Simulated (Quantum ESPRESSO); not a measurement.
# Thin-slab swings and surface energies of 12 metal faces

How much does the work function still swing with the number of layers, and what surface energies do the series give?

How it was computed: Quantum ESPRESSO 7.5 driven by ASE, PBE with GBRV files, ESM (bc1), cold smearing of 0.02 Ry; unrelaxed slabs of 3 to 8 layers (2 to 8 for hcp) at the tabulated lattice constant. The surface energy is the intercept of a line through the energies of all but the thinnest slab, over twice the area.

Results:

```
    face  φ, thinnest (eV)  φ, thickest (eV)  swing over the last three (eV)  γ (J/m²)  scatter about the line (J/m²)  γ from the liquid, measured (J/m²)
 Ir(111)              5.36              5.50                            0.01      2.22                          ±0.03                                   -
 Nb(110)              4.61              4.61                            0.00      2.12                          ±0.01                                   -
Ti(0001)              4.46              4.43                            0.01      2.09                          ±0.00                                1.99
 Rh(111)              5.13              5.18                            0.01      2.02                          ±0.01                                   -
 Pt(110)              5.47              5.34                            0.14      1.94                          ±0.01                                2.49
Be(0001)              4.93              5.33                            0.10      1.93                          ±0.00                                   -
Hf(0001)              4.49              4.44                            0.00      1.81                          ±0.00                                   -
 Pt(100)              5.71              5.70                            0.02      1.75                          ±0.01                                2.49
Zr(0001)              4.24              4.18                            0.01      1.71                          ±0.00                                   -
 Cu(110)              4.38              4.43                            0.09      1.62                          ±0.02                                   -
 Cu(100)              4.62              4.57                            0.06      1.48                          ±0.01                                   -
Sc(0001)              3.57              3.58                            0.00      1.28                          ±0.00                                   -
```

**Answer.** Over the last three thicknesses the swing is 0.00 to 0.14 eV, largest on Pt(110); 8 of 12 faces hold within 0.05 eV. Surface energies run from 1.28 (Sc(0001)) to 2.22 J/m² (Ir(111)). PBE lies under the measured value on 2 of the 3 faces that have one.

What the numbers leave out: Slabs are unrelaxed, so relaxed surface energies are lower. One mesh a face. The intercept is uncertain by about twice the scatter; values nearer than that are not ranked. Measured surface energies are extrapolated from the liquid and average over faces; from “Surface energies, work functions, and surface relaxations of low index metallic surfaces from first-principles” (2008, arxiv:0801.1077). Rows were grouped by surface energy.

Measured cost of this study's runs, whether or not they are used above (Quantum ESPRESSO, PBE, cutoff 40 Ry), on shared hosts:

| run | formula | k-mesh | hardware | wall time |
| --- | --- | --- | --- | --- |
| whole script of 6 runs | Ir | 12×12×1 | 4 MPI ranks of Arm Neoverse V2 | 7.4 min |
| whole script of 6 runs | Nb | 12×12×1 | 4 MPI ranks of Intel Xeon Platinum 8375C at 2.90GHz (Ice Lake) | 15 min |
| whole script of 4 runs | Ti | 12×12×1 | 4 MPI ranks of Arm Neoverse V2 | 5.6 min |
| whole script of 6 runs | Rh | 12×12×1 | 4 MPI ranks of Arm Neoverse V2 | 7.9 min |
| whole script of 6 runs | Pt | 8×12×1 | 4 MPI ranks of Arm Neoverse V2 | 16 min |
| whole script of 4 runs | Be | 12×12×1 | 2 MPI ranks of Arm Neoverse V2 | 78 s |
| whole script of 4 runs | Hf | 12×12×1 | 4 MPI ranks of Arm Neoverse N1 | 20 min |
| whole script of 6 runs | Pt | 12×12×1 | 4 MPI ranks of Arm Neoverse V2 | 12 min |
| whole script of 4 runs | Zr | 12×12×1 | 4 MPI ranks of Arm Neoverse V2 | 8.6 min |
| whole script of 6 runs | Cu | 8×12×1 | 4 MPI ranks of AMD EPYC 7R13 (Zen 3) | 22 min |
| whole script of 6 runs | Cu | 12×12×1 | 4 MPI ranks of Arm Neoverse V1 | 12 min |
| whole script of 4 runs | Sc | 12×12×1 | 4 MPI ranks of Arm Neoverse V2 | 8.9 min |

[Logs are printed without paths, hosts, clocks, repeated set-up lines and the standing remarks that a program may print on its own settings, such as how far it seeks lower states.]
